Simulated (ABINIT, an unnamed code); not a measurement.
# Iridium (Fm-3m): phonons and their coupling to the electrons, part 2 of 2

Aim: phonons of metallic Iridium (Fm-3m) and how strongly they couple to the electrons.

ABINIT 10.8.3; DFT PBE, scalar-relativistic, plane waves, PseudoDojo norm-conserving pseudopotentials.

So far, electron-phonon coupling constant: step 10 (coupling on the Fermi surface) 0.524; step 11 (integration Gaussian, broadening 0.005 Ha) 0.475. Also logarithmic mean frequency weighted by the coupling (K): step 10 204; step 11 200. The relaxed cell has a = 3.867 Å (conventional setting).

The database entry behind the starting cell differs from later determinations by our own check (0.1 to 0.3 % short, probably kX units), so it need not match the best structure at ambient conditions.

## (12) Coupling on the Fermi surface (continued)

Couplings of single modes at the solved wavevectors; frequencies and widths converted from Hartree. Mode couplings:

| q (fractions) | mode | frequency (cm⁻¹) | lambda | linewidth (GHz) |
| --- | --- | --- | --- | --- |
| 0.25 0 0 | 1 | 85.3 | 0.1713 | 13.62 |
| 0.25 0 0 | 2 | 85.3 | 0.1713 | 13.62 |
| 0.25 0 0 | 3 | 163.4 | 0.0812 | 23.68 |
| 0.5 0 0 | 1 | 113.8 | 0.1605 | 22.71 |
| 0.5 0 0 | 2 | 113.8 | 0.1605 | 22.71 |
| 0.5 0 0 | 3 | 193.5 | 0.0853 | 34.91 |
| 0.25 0.25 0 | 1 | 111.4 | 0.1312 | 17.81 |
| 0.25 0.25 0 | 2 | 111.4 | 0.1312 | 17.81 |
| 0.25 0.25 0 | 3 | 174.7 | 0.0413 | 13.79 |
| 0.5 0.25 0 | 1 | 132.7 | 0.1458 | 28.08 |
| 0.5 0.25 0 | 2 | 148.6 | 0.212 | 51.2 |
| 0.5 0.25 0 | 3 | 182.2 | 0.1336 | 48.48 |
| -0.25 0.25 0 | 1 | 123.6 | 0.1623 | 27.09 |
| -0.25 0.25 0 | 2 | 137.7 | 0.2157 | 44.68 |
| -0.25 0.25 0 | 3 | 182.9 | 0.1086 | 39.74 |
| 0.5 0.5 0 | 1 | 141.3 | 0.1714 | 37.42 |
| 0.5 0.5 0 | 2 | 141.3 | 0.1714 | 37.42 |
| 0.5 0.5 0 | 3 | 191.1 | 0.1546 | 61.71 |
| -0.25 0.5 0.25 | 1 | 157.6 | 0.168 | 45.61 |
| -0.25 0.5 0.25 | 2 | 164.5 | 0.1947 | 57.56 |
| -0.25 0.5 0.25 | 3 | 164.5 | 0.1947 | 57.56 |

ω_log is not in the output file: it is worked out here from the mode couplings with the weights of the stars. The run also writes an interpolated α²F; it is smeared by 3 meV, which distorts soft spectra, and is not used here.

λ sums to 0.46 on the q mesh, where the acoustic modes at Γ count as zero, against 0.52 by tetrahedra; the strongest single coupling, 0.22, is that of mode 2 at q = (-0.25 0.25 0).

## (13) The ways of summing compared

On a dense enough mesh, tetrahedra and narrow Gaussians give the same coupling.

λ by way of summing:

| Fermi-surface sums | lambda (q mesh) | ω_log (K) |
| --- | --- | --- |
| tetrahedra | 0.5237 | 203.7 |
| Gaussian 0.005 Ha | 0.4752 | 199.5 |
| Gaussian 0.01 Ha | 0.4579 | 201.1 |

On the q mesh λ spans 0.46 to 0.52, so the totals agree within 14 %; the q mesh is not tested by this.

## (14) An estimate of Tc

The McMillan formula in Allen and Dynes' form turns λ and ω_log into an estimate; the Coulomb term μ* isn't computed, so a range is typed.

From lambda and omega_log of the tetrahedron sum on the q mesh; mu* is typed. Tc by μ*:

| mu* | Tc (K) |
| --- | --- |
| 0.1 | 2.96 |
| 0.13 | 1.87 |
| 0.16 | 1.05 |

With λ = 0.52 (the sum on the mesh) the estimate falls from 3.0 to 1.1 K over the range of μ*; Tc hangs exponentially on λ, whose q mesh was not tested.

## (15) The same in the unnamed code

The same cell goes through another code at the same cutoff. The files are of one family, but the unnamed code's library holds files of its own making for some heavy elements, so those for Ir may differ.

This step: DFT PBE, scalar-relativistic, plane waves, norm-conserving pseudopotentials of its library (PseudoDojo's, some remade) (unnamed code).

File input.yaml:

```yaml
crystal:
  lattice:
    - [0.0, 1.9337345992, 1.9337345992]
    - [1.9337345992, 0.0, 1.9337345992]
    - [1.9337345992, 1.9337345992, 0.0]
  atoms:
    - { symbol: Ir, position: [0.0, 0.0, 0.0] }
kpoints:
  mp_grid: { grid: [12, 12, 12] }
hamiltonian:
  xc: pbe
  pseudopotentials: { kind: nc, accuracy: standard }
scf:
  occupations: { method: gaussian, width: 0.27211 }
output:
  eigenvalues: true
basis:
  ecutwfc: 816.342
phonons:
  method: dfpt
  qmesh: [4, 4, 4]
  temperatures: { t_max: 1000, t_step: 50 }
  qpath:
    path:
      - [[0.0, 0.0, 0.0], [0.5, 0.0, 0.5], [0.625, 0.25, 0.625]]
      - [[0.375, 0.375, 0.75], [0.0, 0.0, 0.0], [0.5, 0.5, 0.5], [0.5, 0.25, 0.75], [0.5, 0.0, 0.5]]
    npoints: 10
  electrical_resistivity: { temperatures: [77, 300], mesh: [24, 24, 24] }
```

Run with:

```sh
$ dft run input.yaml --threads 8 --pin off --max-ram 16384MiB --backend cpu --events-out ev --progress --plain --runs-dir out
```

Run time: 80 s. Hardware: 8 threads of Arm Neoverse V1, shared host; peak memory 2.4 GiB.

This step gave:

```yaml
sum_rule_residual_before_enforcement: 2.77e-4 eV/Å²
mean_frequency: 144.1 cm⁻¹
debye_temperature_second_moment: 274 K
logarithmic_mean_frequency: 139.9 cm⁻¹
electron_phonon_coupling_constant: 0.4093
logarithmic_mean_frequency_weighted_by_the_coupling: 202.4 K
lowest_mode_on_the_q_mesh_acoustic_ones_at_the_zone_centre_apart: 85.29 cm⁻¹
zero_point_energy_per_atom: 26.79 meV
vibrational_entropy_at_300_k: 35.42 J/(mol atoms K)
```

The alpha^2 F has structure finer than the step of the table below, so its rows give means over 1 meV, whole bins alone (the curve runs from 0.046 to 23.6 meV). Peaks (meV: height): 18.2: 0.645, 22.0: 0.615.

Table of alpha^2 F by phonon energy; means over each step:

phonon energy (meV), alpha^2 F and a bar:
```
        2      0.000 
        3      0.000 
        4      0.000 
        5      0.001 
        6      0.001 
        7      0.002 
        8      0.002 
        9      0.004 
       10      0.011 #
       11      0.023 #
       12      0.042 ##
       13      0.076 ####
       14      0.141 #######
       15      0.258 #############
       16      0.429 #####################
       17      0.536 ###########################
       18      0.606 ##############################
       19      0.262 #############
       20      0.252 ############
       21      0.325 ################
       22      0.500 #########################
       23      0.153 ########
```

## (16) The two compared: ABINIT PseudoDojo and the unnamed code, library NC

Worked out from the results:

```yaml
root_mean_square_difference: 0.02 cm⁻¹
largest_difference: 0.04 cm⁻¹
root_mean_square_difference_on_the_path: 0.1 cm⁻¹
largest_difference_on_the_path: 0.1 cm⁻¹
```

The two runs side by side. Further quantities:

| quantity | ABINIT PseudoDojo | unnamed code, library NC |
| --- | --- | --- |
| λ | 0.5237 | 0.409 |
| ω_log (K) | 203.7 | 202.4 |

The interpolated bands of the two lie on top of each other.

At the solved wavevectors the largest difference (acoustic modes at Γ apart) is 0.02 % of the highest mode; λ differs by 28 %.

## (17) Summary of results

| Quantity | Value |
| --- | --- |
| space group after relaxation | Fm-3m |
| volume per atom | 14.5 Å³ |
| q mesh | 4×4×4 |
| lowest mode on the q mesh (acoustic ones at the zone centre apart) | 85.2 cm⁻¹ |
| zero-point energy per atom | 26.8 meV |
| heat capacity at 300 K | 23.9 J/(mol atoms K) |
| vibrational entropy at 300 K | 35.4 J/(mol atoms K) |
| electron-phonon coupling constant | 0.524 |
| logarithmic mean frequency weighted by the coupling | 203.7 K |
| density of states at the Fermi level | 0.936 states/eV/cell |
| imaginary modes on the q mesh | none |
| largest difference from the unnamed code, library NC | 0.04 cm⁻¹ |

**Reading.** The electron-phonon coupling of Iridium (Fm-3m) is intermediate, λ = 0.52 with ω_log = 204 K, which gives an estimated Tc of 1.9 K at μ* = 0.13; the meshes were not tested. Iridium (Fm-3m) is dynamically stable on the 4×4×4 mesh; its spectrum reaches 194 cm⁻¹. The base run prints -0.87 GPa, mostly the error of a finite basis; the relaxation, with a smoothed and higher cutoff, had brought the cell to rest. λ is 0.52 by tetrahedra on the dense mesh and 0.41 by the unnamed code's sums without a broadening; neither is converged in the meshes. ABINIT PseudoDojo and the unnamed code, library NC agree to 0.04 cm⁻¹ (0.02 % of the highest mode compared) on all solved modes but the acoustic ones at Γ. These are harmonic frequencies at zero temperature: anharmonic shifts and linewidths and thermal expansion are left out. Spin-orbit coupling is left out, which can matter for the heavy elements here. In a metal the frequencies hang on the k mesh and the smearing, most of all near Kohn anomalies. The unnamed code warns that the cutoff lies 12 % under the one recommended for these files; agreement at one cutoff is not convergence.

[Host names and launcher messages were left out of these logs when they were recorded.]

[Logs are printed without paths, hosts, clocks, repeated set-up lines and the standing remarks that a program may print on its own settings, such as how far it seeks lower states.]

[Hosts, paths, dates, database ids (printed as entryN), source tags and the programs' standing remarks are cut or masked in the printed files.]
